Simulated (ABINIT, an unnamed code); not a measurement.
# SnS2 (P-3m1): G0W0 with ABINIT, start to end

Aim: the G0W0 gap of SnS2 (P-3m1) on PBE, step by step.

Main program and level: ABINIT 10.8.3; PBE and many-body steps on it, plane waves.

Most raw output is cut from this account.

**1. The starting structure**

It takes space group P-3m1 (No. 164, trigonal). The conventional cell has a = 3.646 Å, b = 3.646 Å, c = 5.893 Å, α = 90.00°, β = 90.00°, γ = 120.00°. Sn has 6 S at 2.58 Å nearest. Nearest to S lie 3 Sn at 2.58 Å. Farther neighbours and most contacts between anions are not listed.

 The runs that relaxed it are not among those shown.

**2. Ground state**

This step: ABINIT 10.8.3; DFT, PBE, plane waves, norm-conserving pseudopotentials.

The ground-state density comes first.

The input, run.abi:

```
acell 3*1.0 Angstrom
rprim 
  3.645599877581 0.000000028408 0.000000000000
  -1.822799963392 3.157182091815 0.000000000000
  0.000000000000 0.000000000000 5.893400000000
ntypat 2
znucl 50 16
natom 3
typat 1 2 2
xred 
  -0.000000000000 0.000000000000 0.000000000000
  0.333333333333 0.666666666667 0.252241545298
  0.666666666667 0.333333333333 0.747758454702
pp_dirpath "pseudos"
pseudos "Sn.upf, S.upf"
ecut 38
ngkpt 6 6 4
nshiftk 1
shiftk 0 0 0
kptopt 1
chksymbreak 0
nband 22
occopt 1
tolvrs 1e-10
nstep 60
prtwf 0
optforces 0
optstress 0
indata_prefix "in"
outdata_prefix "out"
tmpdata_prefix "tmp"
```

Launch:

```sh
> OMP_NUM_THREADS=1 mpirun -n 8 abinit run.abi > log
```

Run time: 15 s. Hardware: 8 MPI ranks of Intel Xeon 6975P-C (Granite Rapids), shared host; peak memory 0.79 GiB.

This step gave:

```yaml
total_energy: -6628.9417 eV
gap: 1.448 eV
k_of_the_valence_top: 0, 0, 0
k_of_the_conduction_bottom: 0.5, 0, 0.25
least_direct_gap: 1.892 eV
```

The gap is indirect, with the least direct gap 0.44 eV higher.

**3. Bands along the symmetry lines**

Levels along a band path, at the cheap level, show where the edges lie and whether the meshes to come will hold them.

The input, run.abi:

```
acell 3*1.0 Angstrom
rprim 
  3.645599877581 0.000000028408 0.000000000000
  -1.822799963392 3.157182091815 0.000000000000
  0.000000000000 0.000000000000 5.893400000000
ntypat 2
znucl 50 16
natom 3
typat 1 2 2
xred 
  -0.000000000000 0.000000000000 0.000000000000
  0.333333333333 0.666666666667 0.252241545298
  0.666666666667 0.333333333333 0.747758454702
pp_dirpath "pseudos"
pseudos "Sn.upf, S.upf"
ecut 38
iscf -2
irdden 1
kptopt 0
nkpt 75
kpt 
  0.00000000 0.00000000 0.00000000
  0.06250000 -0.00000000 0.00000000
  0.12500000 -0.00000001 0.00000000
  0.18750000 -0.00000001 0.00000000
  0.25000001 -0.00000001 0.00000000
  0.31250001 -0.00000001 0.00000000
  0.37500001 -0.00000002 0.00000000
  0.43750001 -0.00000002 0.00000000
  0.50000001 -0.00000002 0.00000000
  0.47916668 0.04166665 0.00000000
  0.45833334 0.08333331 0.00000000
  0.43750001 0.12499998 0.00000000
  0.41666667 0.16666665 0.00000000
  0.39583334 0.20833331 0.00000000
  0.37500001 0.24999998 0.00000000
  0.35416667 0.29166664 0.00000000
  0.33333334 0.33333331 0.00000000
  0.29166667 0.29166665 0.00000000
  0.25000000 0.24999998 0.00000000
  0.20833334 0.20833332 0.00000000
  0.16666667 0.16666665 0.00000000
  0.12500000 0.12499999 0.00000000
  0.08333334 0.08333333 0.00000000
  0.04166667 0.04166666 0.00000000
  0.00000000 0.00000000 0.00000000
  0.00000000 0.00000000 0.06250000
  0.00000000 0.00000000 0.12500000
  0.00000000 0.00000000 0.18750000
  0.00000000 0.00000000 0.25000000
  0.00000000 0.00000000 0.31250000
  0.00000000 0.00000000 0.37500000
  0.00000000 0.00000000 0.43750000
  0.00000000 0.00000000 0.50000000
  0.06250000 -0.00000000 0.50000000
  0.12500000 -0.00000001 0.50000000
  0.18750000 -0.00000001 0.50000000
  0.25000001 -0.00000001 0.50000000
  0.31250001 -0.00000001 0.50000000
  0.37500001 -0.00000002 0.50000000
  0.43750001 -0.00000002 0.50000000
  0.50000001 -0.00000002 0.50000000
  0.47916668 0.04166665 0.50000000
  0.45833334 0.08333331 0.50000000
  0.43750001 0.12499998 0.50000000
  0.41666667 0.16666665 0.50000000
  0.39583334 0.20833331 0.50000000
  0.37500001 0.24999998 0.50000000
  0.35416667 0.29166664 0.50000000
  0.33333334 0.33333331 0.50000000
  0.29166667 0.29166665 0.50000000
  0.25000000 0.24999998 0.50000000
  0.20833334 0.20833332 0.50000000
  0.16666667 0.16666665 0.50000000
  0.12500000 0.12499999 0.50000000
  0.08333334 0.08333333 0.50000000
  0.04166667 0.04166666 0.50000000
  0.00000000 0.00000000 0.50000000
  0.50000001 -0.00000002 0.50000000
  0.50000001 -0.00000002 0.43750000
  0.50000001 -0.00000002 0.37500000
  0.50000001 -0.00000002 0.31250000
  0.50000001 -0.00000002 0.25000000
  0.50000001 -0.00000002 0.18750000
  0.50000001 -0.00000002 0.12500000
  0.50000001 -0.00000002 0.06250000
  0.50000001 -0.00000002 0.00000000
  0.33333334 0.33333331 0.50000000
  0.33333334 0.33333331 0.43750000
  0.33333334 0.33333331 0.37500000
  0.33333334 0.33333331 0.31250000
  0.33333334 0.33333331 0.25000000
  0.33333334 0.33333331 0.18750000
  0.33333334 0.33333331 0.12500000
  0.33333334 0.33333331 0.06250000
  0.33333334 0.33333331 0.00000000
istwfk *1
nband 24
nbdbuf 2
tolwfr 1e-08
nstep 40
prtwf 0
prtvol 0
indata_prefix "in"
outdata_prefix "out"
tmpdata_prefix "tmp"
```

It took 22 s on 8 MPI ranks; peak memory 0.72 GiB; 2.9 min of CPU time.

Numbers from this step:

```
gap                        : 1.377 eV
k of the valence top       : 0.0833, 0.0833, 0
k of the conduction bottom : 0.5, 0, 0.3125
least direct gap           : 1.892 eV
```

The gap is 1.377 eV, −0.071 eV from the run before at this level.

The electronic bands at the labelled points (eV, zero at the top of the highest filled band):

```
    point  band 14  band 15  band 16  band 17  band 18  band 19  band 20  band 21
        Γ    -0.60    -0.35    -0.35    -0.03     1.90     3.69     5.44     5.44
  halfway    -2.17    -1.81    -0.21    -0.14     2.58     4.66     6.12     6.24
        M    -2.77    -2.50    -1.08    -0.29     1.70     4.45     5.88     6.04
  halfway    -3.13    -2.72    -1.19    -1.13     2.04     5.76     6.09     6.69
        K    -3.53    -3.20    -1.45    -1.45     1.93     6.85     6.85     7.68
  halfway    -3.25    -1.27    -1.16    -0.17     2.72     5.68     5.73     6.39
        Γ    -0.60    -0.35    -0.35    -0.03     1.90     3.69     5.44     5.44
  halfway    -0.66    -0.66    -0.27    -0.27     2.61     3.73     5.31     5.31
        A    -0.70    -0.70    -0.21    -0.21     3.10     3.76     5.18     5.18
  halfway    -1.66    -1.63    -1.33    -0.40     2.31     5.14     6.25     6.37
        L    -2.33    -1.83    -0.75    -0.66     1.43     4.65     5.47     6.34
  halfway    -3.39    -2.59    -0.58    -0.41     2.30     5.10     5.83     6.25
        H    -4.06    -3.58    -0.37    -0.37     2.97     5.26     5.26     6.99
  halfway    -2.58    -1.76    -0.87    -0.76     2.71     5.34     6.32     6.32
        A    -0.70    -0.70    -0.21    -0.21     3.10     3.76     5.18     5.18
jump to L    -2.33    -1.83    -0.75    -0.66     1.43     4.65     5.47     6.34
  halfway    -2.42    -2.38    -0.75    -0.47     1.42     4.56     6.19     6.42
        M    -2.77    -2.50    -1.08    -0.29     1.70     4.45     5.88     6.04
jump to H    -4.06    -3.58    -0.37    -0.37     2.97     5.26     5.26     6.99
  halfway    -3.83    -3.40    -0.90    -0.90     2.42     5.99     5.99     7.36
        K    -3.53    -3.20    -1.45    -1.45     1.93     6.85     6.85     7.68
```

**4. Empty states on the mesh, 3×3×2 mesh, 460 bands**

The sums over transitions need many empty states on a uniform mesh; this step solves for them.

The input, run.abi:

```
acell 3*1.0 Angstrom
rprim 
  3.645599877581 0.000000028408 0.000000000000
  -1.822799963392 3.157182091815 0.000000000000
  0.000000000000 0.000000000000 5.893400000000
ntypat 2
znucl 50 16
natom 3
typat 1 2 2
xred 
  -0.000000000000 0.000000000000 0.000000000000
  0.333333333333 0.666666666667 0.252241545298
  0.666666666667 0.333333333333 0.747758454702
pp_dirpath "pseudos"
pseudos "Sn.upf, S.upf"
ecut 38
ngkpt 3 3 2
nshiftk 1
shiftk 0 0 0
kptopt 1
chksymbreak 0
irdden 1
istwfk *1
nband 460
prtvol 0
optdriver 6
gwr_task "HDIAGO"
paral_kgb 0
occopt 1
indata_prefix "in"
outdata_prefix "out"
tmpdata_prefix "tmp"
```

Wall time 94 s (8 MPI ranks); peak memory 11 GiB; 12 min of CPU time.

Numbers from this step:

```yaml
gap: 1.876 eV
k_of_the_valence_top: 0, 0, 0
k_of_the_conduction_bottom: 0.3333, 0, 0.5
least_direct_gap: 1.925 eV
k_points_computed: 6
lowest_point_of_the_top_converged_band_above_the_valence_top: 187.8939 eV
```

On this mesh the gap is 1.876 eV. The earlier step found 1.448 eV, so this mesh misses an edge.

**5. Screening, 3×3×2 mesh, 452 bands, screening to 272.1 eV**

The RPA dielectric matrix is built and inverted for each q.

This step: RPA screening on PBE, plane waves, norm-conserving pseudopotentials.

run.abi, as its differences from that of step 4:

```diff
@@ -21,10 +21,11 @@
 chksymbreak 0
-irdden 1
 istwfk *1
-nband 460
-prtvol 0
-optdriver 6
-gwr_task "HDIAGO"
-paral_kgb 0
 occopt 1
+irdwfk 1
+optdriver 3
+nband 452
+ecuteps 10
+inclvkb 2
+awtr 1
+symchi 1
 indata_prefix "in"
```

It took 95 s on 8 MPI ranks; peak memory 2.8 GiB; 13 min of CPU time.

Numbers from this step:

```yaml
eps_infinity_with_local_fields_on_this_mesh_along_the_program_s_q_direction: 11.39
the_same_without_local_fields: 13.26
plasma_frequency: 26.29 eV
plane_waves_in_the_screening_matrix: 687
```

Local fields lower ε∞ by 14 %. On a Γ-centred mesh this coarse the value itself is usually too large, while a short band sum pulls it down.

**6. Self-energy, 3×3×2 mesh, 452 bands, screening to 272.1 eV**

The self-energy is evaluated for the states that the input lists, and the levels follow from it, in one-shot runs by the linearised quasiparticle equation.

This step: G0W0 on PBE, plane waves, norm-conserving pseudopotentials.

run.abi, as its differences from that of step 5:

```diff
@@ -24,8 +24,17 @@
 irdwfk 1
-optdriver 3
+optdriver 4
 nband 452
+gwcalctyp 0
+ecutsigx 38
+symsigma 1
+nkptgw 2
+kptgw 
+  0.0000000000 0.0000000000 0.0000000000
+  0.3333333333 0.0000000000 0.5000000000
+bdgw 
+  15 19
+  16 19
 ecuteps 10
-inclvkb 2
-awtr 1
-symchi 1
+irdscr 1
+ppmodel 1
 indata_prefix "in"
```

The job ended after 2 min (8 MPI ranks; peak memory 3.6 GiB).

Numbers from this step:

```
G0W0 gap on the points computed              : 2.781 eV
starting gap on the mesh                     : 1.876 eV
k of the valence top                         : 0, 0, 0
k of the conduction bottom                   : 0.3333, 0, 0.5
Z at the valence top                         : 0.77
Z at the conduction bottom                   : 0.792
least direct G0W0 gap on the computed points : 2.838 eV
```

The gap on the mesh goes from 1.88 eV to 2.78 eV, a correction of +0.91 eV. The start differs from the 1.45 eV found before because the two sample other k points.

Limits: finite bands, cutoff and mesh; no spin-orbit coupling; coarse k mesh. v1 is the top filled band, c1 the lowest empty one. Levels before and after the correction, in eV, zero at the valence-band top of each column:

```
           conduction bottom  valence top
Kohn-Sham               1.88         0.00
     G0W0               2.78         0.00
```

```
                      level  energy (eV)
Kohn-Sham           Γ v3-v2       -0.324
Kohn-Sham              Γ v1        0.000
Kohn-Sham              Γ c1        1.925
Kohn-Sham              Γ c2        3.719
Kohn-Sham  (0.333 0 0.5) v2       -1.049
Kohn-Sham  (0.333 0 0.5) v1       -0.502
Kohn-Sham  (0.333 0 0.5) c1        1.876
Kohn-Sham  (0.333 0 0.5) c2        4.985
     G0W0           Γ v3-v2       -0.283
     G0W0              Γ v1        0.000
     G0W0              Γ c1        2.838
     G0W0              Γ c2        4.625
     G0W0  (0.333 0 0.5) v2       -1.076
     G0W0  (0.333 0 0.5) v1       -0.481
     G0W0  (0.333 0 0.5) c1        2.781
     G0W0  (0.333 0 0.5) c2        5.861
```

**7. Where the time went**

Times are wall times on 8 MPI ranks of Intel Xeon 6975P-C (Granite Rapids), shared host, good to a factor of about two.

```
                          step   time  share  memory (GiB)
                  ground state   15 s    4 %          0.79
bands along the symmetry lines   22 s    6 %          0.72
      empty states on the mesh   94 s   27 %            11
                     screening   95 s   27 %           2.8
                   self-energy  2 min   35 %           3.6
```

**8. Results**

* PBE gap: 1.38 eV, indirect
* G0W0 gap on the mesh: 2.78 eV
* G0W0 gap over the zone (rigid shift): 2.28 eV
* GW settings: 3×3×2 mesh, 452 bands, screening to 272.1 eV, Godby-Needs plasmon pole
* known limits: not at the basis limit; no spin-orbit coupling; coarse k mesh

G0W0 moves the gap on the mesh from 1.88 eV to 2.78 eV (+0.91 eV), with Z of 0.77 and 0.79 at the edges. The mesh misses the band edges by 0.50 eV in all; a rigid shift gives 2.28 eV for the zone. Local fields lower the RPA ε∞ on this mesh from 13.26 to 11.39; a Γ-centred mesh this coarse tends to raise both, most where the direct gap is narrow, while a short band sum lowers them. Only 2 of the mesh's irreducible points were corrected, so a valley elsewhere could overtake. Bands and cutoff are finite, so the gap is not at the basis limit. The miss can reach some tenths of an eV and take either sign; the mesh is an error of its own. In the G0W0 run levels were corrected at 2 k points alone, so a gap called «on the mesh» is the least over those, and an edge elsewhere would be missed. A denser mesh or path gives a starting gap of 1.38 eV: the GW mesh misses a band edge, so its gaps are not the fundamental one. The 3×3×2 mesh is coarse for this cell, which bears on the long-range parts of exchange and screening. The many-body steps are scalar-relativistic: spin-orbit coupling is not in them.

[Paths, hosts, dates, memory and timing lines, banners, echoed tables and standing remarks are left out of the program output.]

[Logs are printed without paths, hosts, clocks, repeated set-up lines and the standing remarks that a program may print on its own settings, such as how far it seeks lower states.]

[Runs of the session that timed out or met a known fault of the program may be left out.]

[Hosts, paths, dates, database ids (printed as entryN), source tags and the programs' standing remarks are cut or masked in the printed files.]

[G0W0 gaps are taken among the corrected bands and points alone; a level outside them can change the order at an edge.]

[Where the unnamed code stands beside ABINIT at settings called matched, ABINIT's density can come from a denser mesh and the files from another edition; pairs whose starting gaps differed by over 0.03 eV were left out, so agreement reads better than it is.]
